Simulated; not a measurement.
# IrO2 (P4_2/mnm): energy less the reference against volume, fitted and tested on a withheld row

System: IrO2 (P4_2/mnm), 4 O and 2 Ir in the cell. From the study “Phonons of IrO2 (P4_2/mnm) against volume”.

Method: DFT PBEsol, scalar-relativistic, plane waves, PAW; PAW set soft_1. Settings shared by all rows: cutoff 420 eV, 8×8×12 k-mesh. Spin-orbit coupling is left out, which can matter for the heavy elements here. The PAW files were made for PBE; the program adapts parts of them to the functional of the run, but their partial waves stay those of PBE, an approximation that was not tested in this session. Only the zone centre was solved, so an instability at another wavevector cannot show here.

Each row is one cell with its response, relaxed at fixed volume as far as symmetry leaves anything free; energies are extrapolated to zero smearing, and E0 is that at rest; shape and atoms are relaxed in each cell where symmetry leaves them free; all runs use 8×8×12 k points and Methfessel-Paxton smearing of 0.2 eV.

The table, with one value held back:

```csv
volume (Å³/atom),energy less the reference (meV/atom)
9.4578,116.2
9.668,71.4
9.8781,38.6
10.088,16.5
10.298,4.0
10.404,?
10.509,0.0
10.719,3.7
10.929,14.2
11.139,30.8
```

Q: Choose a law, fit it, and give the withheld energy less the reference (volume = 10.404 Å³/atom).

**Law.** Energy against volume follows the Birch–Murnaghan form, which is a polynomial in the Eulerian strain: third order, a cubic in t = (V/10.404)^(−2/3) − 1. In symbols, E = c0 + c1 t + c2 t² + c3 t³, with energy less the reference in meV/atom.

**Fit.** Least squares on 9 rows gives c0 = 0.97397, c1 = 290.661, c2 = 21896 and c3 = 6515.99.

```csv
volume (Å³/atom),t,computed,fit,computed − fit
9.4578,0.065631,116.2,116.21,-0.01
9.668,0.050129,71.4,71.39,0.01
9.8781,0.035185,38.6,38.59,0.01
10.088,0.020775,16.5,16.52,-0.02
10.298,0.0068505,4.0,3.99,0.01
10.509,-0.0066721,0.0,0.01,-0.01
10.719,-0.019689,3.7,3.69,0.01
10.929,-0.032287,14.2,14.20,0.00
11.139,-0.044488,30.8,30.81,-0.01
```

The slope vanishes at t = -0.006657, so the minimum lies at V = 10.404 × (1 + t)^(−3/2) = 10.51 Å³/atom. There B = V d²E/dV² = (4/9)(1 + t)² (d²E/dt²) / V = 291 GPa.

**Prediction.** At volume = 10.404 Å³/atom, t = 0, so the law predicts 0.97 meV/atom. The computed value is 1.0 meV/atom, within one unit of its last digit of the prediction. The row lies between fitted rows, so this is an interpolation. The miss is of the size of the rounding of the printed values.

Measured cost of this study's runs, whether or not they are used above (PBEsol, IrO2, 6 atoms, k-mesh 8×8×12, cutoff 420 eV), all on 4 threads of Intel Xeon Platinum 8259CL at 2.50GHz (Skylake/Cascade Lake), shared host:

| run | runs | wall time |
| --- | --- | --- |
| cell relaxation | 11 | 9.5 to 25 s each |
| DFPT phonons | 10 | 64 to 74 s each |

[Logs are printed without paths, hosts, clocks, repeated set-up lines and the standing remarks that a program may print on its own settings, such as how far it seeks lower states.]

[Hosts, paths, dates, database ids (printed as entryN), source tags and the programs' standing remarks are cut or masked in the printed files.]
